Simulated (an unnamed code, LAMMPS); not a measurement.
# How settings change the result for liquid 68SiO2-14MgO-18Li2O (mol %) at 2000 K (160 atoms)

One fixed geometry of liquid 68SiO2-14MgO-18Li2O (mol %) at 2000 K (160 atoms) is solved on a ladder of settings. A setting counts as converged where the r.m.s. difference of forces stays under 1 % of the r.m.s. force.

Method: Kohn-Sham DFT, PBE, PAW (set soft_2), plane waves, in the unnamed code.

## Step 1: Set-up

The cell holds 160 atoms: 38 Si, 8 Mg, 20 Li and 94 O. Cell: a = 12.739 Å, b = 12.739 Å, c = 12.739 Å, α = 90.0°, β = 90.0°, γ = 90.0°. 160 atoms (38 Si, 8 Mg, 20 Li, 94 O) placed at random at 2.33 g/cm³, melted at 4000 K for 10 ps at fixed volume with the Morse and Coulomb pair potential with partial charges (Pedone, Malavasi, Menziani, Cormack and Segre, J. Phys. Chem. B 110, 11780 (2006)). Snapshot at the end of a hold of 10 ps at 2000 K and fixed volume.

Before any run, some limits are plain. The starting topology of bonds comes from the classical model, and needn't be the one that DFT or experiment would give. The Brillouin zone is sampled at Γ only, in a cell whose shortest periodic width is 13 Å.

## Step 2: Making the structure

A classical potential makes the cell.

This step: classical MD, Morse and Coulomb pair potential with partial charges (Pedone, Malavasi, Menziani, Cormack and Segre, J. Phys. Chem. B 110, 11780 (2006)) (LAMMPS 22 Jul 2025 - Update 4).

File in.lmp:

```
# melt-quench of Si38Mg8Li20O94
units metal
atom_style charge
boundary p p p
region box block 0 12.7388 0 12.7388 0 12.7388
create_box 4 box
mass 1 28.0850   # Si
mass 2 24.3050   # Mg
mass 3 6.9400   # Li
mass 4 15.9990   # O
create_atoms 1 random 38 581928 NULL overlap 1.5 maxtry 2000
create_atoms 2 random 8 581935 NULL overlap 1.5 maxtry 2000
create_atoms 3 random 20 581942 NULL overlap 1.5 maxtry 2000
create_atoms 4 random 94 581949 NULL overlap 1.5 maxtry 2000
pair_style hybrid/overlay pedone 5.5 coul/long 8.0
pair_coeff * * coul/long
pair_coeff 1 4 pedone 0.340554 2.006700 2.100000 1   # Si-O
pair_coeff 2 4 pedone 0.038908 2.281000 2.586153 5   # Mg-O
pair_coeff 3 4 pedone 0.001114 3.429506 2.681360 1   # Li-O
pair_coeff 4 4 pedone 0.042395 1.379316 3.618701 22   # O-O
set type 1 charge 2.4
set type 2 charge 1.2
set type 3 charge 0.6
set type 4 charge -1.2
kspace_style pppm 1.0e-4
neigh_modify delay 0 every 1 check yes
thermo_style custom step time temp pe press density
thermo_modify norm yes
timestep 0.002
thermo 100
min_style cg
minimize 1e-4 1e-4 200 2000
reset_timestep 0
velocity all create 4000 581929 mom yes dist gaussian
# [... 14 lines left out ...]
compute msd all msd com yes
thermo 1250
fix md all nvt temp 2000 2000 0.2
run 5000 post no
print "== T2000: mean square displacement over the hold $(c_msd[4]:%.2f) A^2"
unfix md
uncompute msd
write_dump all custom T2000.dump id type xs ys zs modify sort id
```

On the command line:

```sh
$ lmp -in in.lmp -log none -nocite
```

Numbers of over 12 decimals in the logs are rounded to 6 here.

The log of the run:

```text
LAMMPS (22 Jul 2025 - Update 4)
Created orthogonal box = (0 0 0) to (12.7388 12.7388 12.7388)
Created 38 atoms
Created 8 atoms
Created 20 atoms
Created 94 atoms
PPPM initialization ...
  G vector (1/distance) = 0.38852267
  grid = 15 15 15
  estimated relative force accuracy = 4.1293515e-05
   Step          Time           Temp          PotEng         Press         Density
         0   0              0             -2.4587219      543706.98      2.3330086
       100   0.2            0             -14.126217     -14238.755      2.3330086
       103   0.206          0             -14.130591     -11917.209      2.3330086
[... 21 lines left out ...]
   Step          Time           Temp          PotEng         Press         Density
[... 5 lines left out ...]
   Step          Time           Temp          PotEng         Press         Density
[... 2 lines left out ...]
     12500   25             1785.3022     -13.939614      5267.9952      2.3330086
     13750   27.5           1875.2138     -13.937857      10076.666      2.3330086
     15000   30             1845.36       -13.933739      6061.6233      2.3330086
     16000   32             1890.2952     -13.955484      29832.048      2.3330086
== T2000: mean square displacement over the hold 9.96 A^2
```

## Step 3: Plane-wave single point

The first run fixes the reference, at a cutoff of 420 eV.

File input.yaml:

```yaml
crystal:
  lattice:
    - [12.7388, 0.0, 0.0]
    - [0.0, 12.7388, 0.0]
    - [0.0, 0.0, 12.7388]
  atoms:
    - { symbol: Si, position: [0.86568, 0.26764, 0.74696] }
    - { symbol: Si, position: [0.73179, 0.68702, 0.71876] }
    - { symbol: Si, position: [0.19819, 0.86583, 0.84333] }
    - { symbol: Si, position: [0.48158, 0.99413, 0.28666] }
    - { symbol: Si, position: [0.39103, 0.24064, 0.65127] }
    - { symbol: Si, position: [0.84449, 0.9134, 0.90476] }
    - { symbol: Si, position: [0.62171, 0.78407, 0.50244] }
    - { symbol: Si, position: [0.53191, 0.23688, 0.8436] }
    - { symbol: Si, position: [0.7206, 0.07106, 0.78033] }
    - { symbol: Si, position: [0.09508, 0.52511, 0.16083] }
    - { symbol: Si, position: [0.42932, 0.84854, 0.7452] }
    - { symbol: Si, position: [0.17138, 0.24337, 0.33211] }
    - { symbol: Si, position: [0.86503, 0.6267, 0.93081] }
    - { symbol: Si, position: [0.86457, 0.05444, 0.38152] }
    - { symbol: Si, position: [0.13133, 0.06617, 0.16873] }
    - { symbol: Si, position: [0.5822, 0.23163, 0.49342] }
    - { symbol: Si, position: [0.96712, 0.63927, 0.31181] }
    - { symbol: Si, position: [0.04992, 0.03414, 0.9611] }
    - { symbol: Si, position: [0.36468, 0.04111, 0.09395] }
    - { symbol: Si, position: [0.65886, 0.42434, 0.70519] }
    - { symbol: Si, position: [0.34877, 0.486, 0.12027] }
    - { symbol: Si, position: [0.45686, 0.26636, 0.06277] }
    - { symbol: Si, position: [0.07902, 0.72236, 0.0101] }
    - { symbol: Si, position: [0.84114, 0.2789, 0.49204] }
    - { symbol: Si, position: [0.67041, 0.48864, 0.05205] }
    - { symbol: Si, position: [0.55862, 0.52359, 0.53047] }
    - { symbol: Si, position: [0.01253, 0.90921, 0.69044] }
    - { symbol: Si, position: [0.47721, 0.62276, 0.94603] }
    - { symbol: Si, position: [0.59639, 0.78529, 0.26214] }
    - { symbol: Si, position: [0.5765, 0.20696, 0.27174] }
    - { symbol: Si, position: [0.15163, 0.44919, 0.45634] }
    - { symbol: Si, position: [0.13924, 0.19105, 0.83556] }
    [... 122 atom lines left out ...]
    - { symbol: O, position: [0.82754, 0.15253, 0.79207] }
    - { symbol: O, position: [0.57536, 0.34752, 0.76199] }
    - { symbol: O, position: [0.66336, 0.07502, 0.12251] }
    - { symbol: O, position: [0.7552, 0.97486, 0.86115] }
    - { symbol: O, position: [0.13725, 0.94413, 0.91308] }
    - { symbol: O, position: [0.77421, 0.3512, 0.7189] }
kpoints:
  mp_grid: { grid: [1, 1, 1] }
hamiltonian:
  xc: pbe
scf:
  occupations: { method: fixed }
output:
  forces: true
  stress: true
  populations: true
  dos:
    method: { smearing: { sigma: 0.15 } }
    de: 0.1
    projected: { site_lists: { Li: [Li], Mg: [Mg], O: [O], Si: [Si] } }
  eigenvalues: true
  write_density: true
  write_potential: true
  volumetric_format: npy
  elf: true
```

On the command line:

```sh
$ dft run input.yaml --threads 8 --pin off --max-ram 15872MiB --backend cpu --events-out ev --progress --plain --runs-dir out
```

The log of the run:

```text
Engine: dft, x86_64-unknown-linux-gnu
Pseudopotentials: kind: paw
Pseudopotential: Si, paw, valence charge 4, recommended cutoff 420 eV (normal), Si.paw
Pseudopotential: Mg, paw, valence charge 10, recommended cutoff 420 eV (normal), Mg.paw
Pseudopotential: Li, paw, valence charge 3, recommended cutoff 420 eV (normal), Li.paw
Pseudopotential: O, paw, valence charge 6, recommended cutoff 420 eV (normal), O.paw
[... 5 lines on functional and potentials left out ...]
Crystal: 160 atoms, lattice volume = 2067.215 Å³
Basis set: ecut = 420 eV, 40483 PW (Γ), exchange–correlation on 180×180×180 points (8 copies of the dense FFT grid, shifted against one another)
Bands: 588, of which v1, the nominal top of the filled ones, is band 428 counted from 1 (427 counted from 0)
Symmetry: 1 space group operations
Space group: P1 (ITA 1), of the structure as read, at distance tolerance 1.3e-4 Å
k-points: 1
[... 9 lines on functional and potentials left out ...]
Initial density: superposition of atomic densities (neutral atoms: chi_scale 0, normalization atom), corrected by the library's trained network
Initial wavefunctions: pseudopotential atomic-orbital guess
Functional: x = pbe(κ = 0.804, μ = 0.219515), c = pbe(β = 0.066725)
SCF iter   1: F=—  HF=-97104.448172 eV  |F-HF|=—  |Δ(HF+E_count)|=         —  Δρ=2.94e-3  dr2=2.62e-1  ethr=1.77e-3  ⟨swp⟩=4.0  Hψ=2190  notcnv=0  defer=157
preconditioner: auto → Resta (q_TF=auto, 2.355 Å⁻¹)  ε∞=3.2  [insulator: Δε(μ)=1.873 eV  Ē_g=15.234 eV  n_scr=460 (ndim 8)  ℏωp=22.4 eV  f_vac=0.143  ε∞_Penn≈3.2]
SCF iter   2: F=—  HF=-97104.424973 eV  |F-HF|=—  |Δ(HF+E_count)|=   2.32e-2  Δρ=1.62e-3  dr2=7.10e-2  ethr=3.06e-5  ⟨swp⟩=2.0  Hψ=1076  notcnv=0  defer=158
SCF iter   3: F=—  HF=-97104.425341 eV  |F-HF|=—  |Δ(HF+E_count)|=   3.68e-4  Δρ=9.12e-4  dr2=2.46e-2  ethr=8.29e-6  ⟨swp⟩=2.0  Hψ=733  notcnv=0  defer=158
SCF iter   4: F=—  HF=-97104.423258 eV  |F-HF|=—  |Δ(HF+E_count)|=   2.08e-3  Δρ=3.66e-4  dr2=3.37e-3  ethr=2.87e-6  ⟨swp⟩=2.0  Hψ=723  notcnv=0  defer=158
SCF iter   5: F=—  HF=-97104.423377 eV  |F-HF|=—  |Δ(HF+E_count)|=   1.19e-4  Δρ=2.06e-4  dr2=9.71e-4  ethr=3.94e-7  ⟨swp⟩=2.0  Hψ=721  notcnv=0  defer=158
SCF iter   6: F=—  HF=-97104.423494 eV  |F-HF|=—  |Δ(HF+E_count)|=   1.17e-4  Δρ=7.32e-5  dr2=1.28e-4  ethr=1.13e-7  ⟨swp⟩=2.0  Hψ=723  notcnv=0  defer=156
SCF iter   7: F=—  HF=-97104.423573 eV  |F-HF|=—  |Δ(HF+E_count)|=   7.81e-5  Δρ=3.14e-5  dr2=2.47e-5  ethr=1.50e-8  ⟨swp⟩=2.0  Hψ=853  notcnv=0  defer=155
SCF iter   8: F=—  HF=-97104.423655 eV  |F-HF|=—  |Δ(HF+E_count)|=   8.23e-5  Δρ=1.39e-5  dr2=4.86e-6  ethr=2.89e-9  ⟨swp⟩=2.0  Hψ=1015  notcnv=0  defer=155
SCF iter   9: F=—  HF=-97104.423660 eV  |F-HF|=—  |Δ(HF+E_count)|=   4.71e-6  Δρ=6.99e-6  dr2=1.06e-6  ethr=5.67e-10  ⟨swp⟩=2.0  Hψ=853  notcnv=0  defer=155
SCF iter  10: F=—  HF=-97104.423660 eV  |F-HF|=—  |Δ(HF+E_count)|=   7.01e-7  Δρ=3.20e-6  dr2=2.32e-7  ethr=1.24e-10  ⟨swp⟩=2.0  Hψ=853  notcnv=0  defer=155
SCF iter  11: F=-97104.423660 eV  HF=-97104.423660 eV  |F-HF|=2.03e-8  |Δ(HF+E_count)|=   1.72e-7  Δρ=1.32e-6  dr2=4.03e-8  ethr=1.17e-11  ⟨swp⟩=24.0  Hψ=5443  notcnv=0
SCF 1 converged in 11 iterations: F = -97104.423660 eV  dr2 = 4.03e-8
  greatest PAW one-centre occupation: 1.000 electrons in one spin orbital (limit 2), on the Li atom at site 63 (counted from 0), in its partial waves of l = 0
SCF converged after 11 iterations
Free energy (F): -97104.423660 eV
Harris-Foulkes:  -97104.423660 eV  (|F-HF|=2.03e-8)
Internal energy: -97104.423660 eV  (E = F + TS)
E sigma→0 (E₀):  -97104.423660 eV
Fermi energy:    4.049767 eV
--- Per-component energies (eV) ---
  E_band       = -7646.826903
  E_kinetic    = 19538.690955
  E_local      = -67824.108428  (includes V_loc(G=0)·N_el)
  E_nonlocal   = 5559.064124
  E_hartree    = 25215.575176
  E_xc         = -9567.701189
  E_vxc        = -11318.568639  (∫ρ·V_xc dr)
  E_paw        = -37193.220868  (= ΣΔE_a)
  E_vpaw       = -4033.295797  (= ΣTr[D̂ρ^β])
  E_aug_tail   = 0.239081  (compensation charges beyond the density's cutoff)
  E_ewald      = -32832.962511
  E_smearing   = -0.000000  (= −TS)
  E_closure    = 0.000000  (closes the sum)
  Σ components = -97104.423660   (vs F -97104.423660, Δ=0.00e0)
--- Forces (eV/Å), atoms counted from 1 ---
  atom   1  Si    -3.08785020    -2.62881050    -5.22283876
  atom   2  Si    -4.27474105    -6.81308437    11.54892986
  atom   3  Si    -8.09799314    -1.86038414     0.48373700
  atom   4  Si     4.93077651    -2.97538659    10.11043456
  atom   5  Si    -5.80848159    -1.51872616     6.13703402
  atom   6  Si     5.33867078    -5.71632906    -1.70721329
  atom   7  Si    -4.76380182    -5.57064060     0.05545161
  atom   8  Si     2.48122414     3.26066005    -4.45065874
  atom   9  Si     1.85983353     3.74238068     2.80075747
  atom  10  Si     3.55300522    -1.59117146    -1.33644236
  atom  11  Si    -0.06713578     0.98560851     0.17047188
  atom  12  Si     4.28418299     4.23740915     1.87174189
  atom  13  Si     1.75990258    -2.18597524     0.81460217
  atom  14  Si    -0.81914550     1.63026756     1.53027003
[...]
atom 159  O     -1.53045356     3.48733043     4.40260787
  atom 160  O     -2.30432174     2.06190070    -0.25781368
  max |Σ_I F_I| component: 2.30e-4 eV/Å
--- Stress (GPa, compression-positive) ---
        3.985302      -0.236534       3.533228
       -0.236534       5.236920       0.046307
        3.533228       0.046309       8.962746
  P = ⅓ Tr σ = 6.0617 GPa (60.617 kbar)
--- Band table (eV) ---
  k-point 0: bands = ["-72.1836", "-71.9038", "-71.1512", "-71.0472", [... 572 levels ...], "13.5728", "13.6051", "13.6136", "13.6519", "13.6878", "13.7118", "13.7387", "13.7916", "13.8045", "13.8425", "13.8930", "13.9161"]
--- Löwdin populations: 160 sites ---
  site symbol       q [e]
     0     Si      2.3219
     1     Si      2.3201
     2     Si      2.2880
[...]
159      O      6.8271
  spilling = 0.012557 (of n_electrons = 856.000000)
```

Run time: 15 s. Hardware: 8 threads of Intel Xeon 6975P-C (Granite Rapids), shared host; peak memory 3.4 GiB.

In the SCF lines HF is the Harris–Foulkes energy and dr2 the Hartree energy of the density residual, in eV; the loop may stop once dr2 is under the threshold and the program's other checks hold. Hψ counts applications of the Hamiltonian.

The run gave:

```
free energy                                      : -97104.4237 eV
free energy per atom                             : -606.9026 eV/atom
SCF cycles                                       : 11
pressure                                         : 6.062 GPa
r.m.s. force component                           : 2.975 eV/Å
longest force                                    : 14.69 eV/Å
Fermi energy                                     : 4.05 eV
gap (highest filled to lowest empty level) : 1.619 eV
spilling of the projection                       : 0.01256
```

The r.m.s. force component of 3.0 eV/Å and the pressure of 6.1 GPa set the scale for the differences below.

## Step 4: Support functions low

With localised support functions most steps grow linearly with size, though the diagonalisation grows faster unless the density matrix is cut; this run measures error and cost at this size.

This step: Kohn-Sham DFT, PBE, PAW (set soft_2), localised support functions (low) (unnamed code).

input.yaml, the sections that differ from step 3:

```yaml
scf:
  occupations: { method: fixed }
  eigensolver: { kind: { support_functions: { accuracy: low } } }
  max_iter: 150
output:
  forces: true
  stress: true
  populations: true
  dos:
    method: { smearing: { sigma: 0.1 } }
    de: 0.1
    projected: { site_lists: { Li: [Li], Mg: [Mg], O: [O], Si: [Si] } }
  eigenvalues: true
# crystal, kpoints, hamiltonian: as in step 3
```

The log of the run:

```text
Warning: scf.eigensolver.kind.support_functions: disabling space-group detection — the functions' gradient is summed over unrotated k-points, so no spatial operation reduces the k-mesh or symmetrises the density; time reversal is kept, so that k and −k are solved as one point where they differ and the mesh holds both, and exact exchange and, on two spinor components, a DFT+U term hold to it where the run has them: [...]
settings of this run that can trade accuracy for cost: scf.eigensolver.kind.support_functions; scf.eigensolver.kind.support_functions.accuracy: low [...]
[...]
Crystal: 160 atoms, lattice volume = 2067.215 Å³
Basis set: ecut = 420 eV, 40483 PW (Γ), exchange–correlation on 180×180×180 points (8 copies of the dense FFT grid, shifted against one another)
Bands: 514, of which v1, the nominal top of the filled ones, is band 428 counted from 1 (427 counted from 0)
Symmetry: 1 space group operations
k-points: 1
[...]
SCF iter   1: F=—  HF=-97108.654534 eV  |F-HF|=—  |Δ(HF+E_count)|=         —  Δρ=1.14e-1  dr2=2.90e2  ethr=1.00e-1
[...]
SCF iter  13: F=—  HF=-97105.070243 eV  |F-HF|=—  |Δ(HF+E_count)|=   3.01e-3  Δρ=3.72e-5  dr2=5.85e-5  ethr=2.21e-8  κ⁻¹=7.9e-5(r=7)
SCF iter  14: F=-97105.072758 eV  HF=-97105.072761 eV  |F-HF|=2.71e-6  |Δ(HF+E_count)|=   2.52e-3  Δρ=2.03e-5  dr2=1.64e-5  ethr=6.83e-9
SCF 1 converged in 14 iterations: F = -97105.114110 eV  dr2 = 1.64e-5
[...]
output.dos: on the support functions the solved levels are converged up to 6.390 eV from the Fermi level, so that the curves end at 5.766 eV, below the run's highest bands: a larger scf.n_extra_bands or scf.max_iter (beside forces or a stress its default or more) can extend them
SCF converged after 14 iterations
Stability not checked: this state was not tested for a lower state beside it, because the mixer in use, unlike msr1, does not test its closes by its own steps (another_mixer; see scf.mixing.algorithm and scf.lower_state_search)
Free energy (F): -97105.114110 eV
[...]
Internal energy: -97105.114110 eV  (E = F + TS)
E sigma→0 (E₀):  -97105.114110 eV
Fermi energy:    4.048753 eV
[...]
Σ components = -97105.114110   (vs F -97105.114110, Δ=0.00e0)
--- Forces (eV/Å), atoms counted from 1 ---
  atom   1  Si    -3.08894755    -2.62937349    -5.22323273
  atom   2  Si    -4.27474344    -6.81330376    11.54786798
  atom   3  Si    -8.09781896    -1.85933821     0.48220883
  atom   4  Si     4.92960201    -2.97566489    10.10883952
[...]
atom 160  O     -2.30484388     2.06252704    -0.25729398
  max |Σ_I F_I| component: 4.08e-3 eV/Å
--- Stress (GPa, compression-positive) ---
        3.991624      -0.236065       3.533705
       -0.236067       5.242291       0.046672
        3.533705       0.046672       8.967801
  P = ⅓ Tr σ = 6.0672 GPa (60.672 kbar)
--- Band table (eV) ---
[...]
--- Löwdin populations: 160 sites ---
  site symbol       q [e]
     0     Si      2.3224
     1     Si      2.3206
     2     Si      2.2885
[...]
159      O      6.8265
  spilling = 0.012592 (of n_electrons = 856.000000)
[...]
```

Wall time 69 s (8 threads); peak memory 4.7 GiB; 8.8 min of CPU time.

The program notes that the band table was not solved further than the SCF left it and it switched symmetry off.

Keys that differ from the reference: support_functions.accuracy = "low" and scf.max_iter = 150.

Forces differ from the reference by 0.82 meV/Å r.m.s., 0.028 % of their size, well within a tolerance of 1 %; the energy by -4.3 meV/atom. It took 69 s and 14 cycles; the reference's time can't be set against it, since the two runs asked for unlike analyses.

(Part 1 of 2 ends here.)

[Logs are printed without paths, hosts, clocks, repeated set-up lines and the standing remarks that a program may print on its own settings, such as how far it seeks lower states.]

[Hosts, paths, dates, database ids (printed as entryN), source tags and the programs' standing remarks are cut or masked in the printed files.]
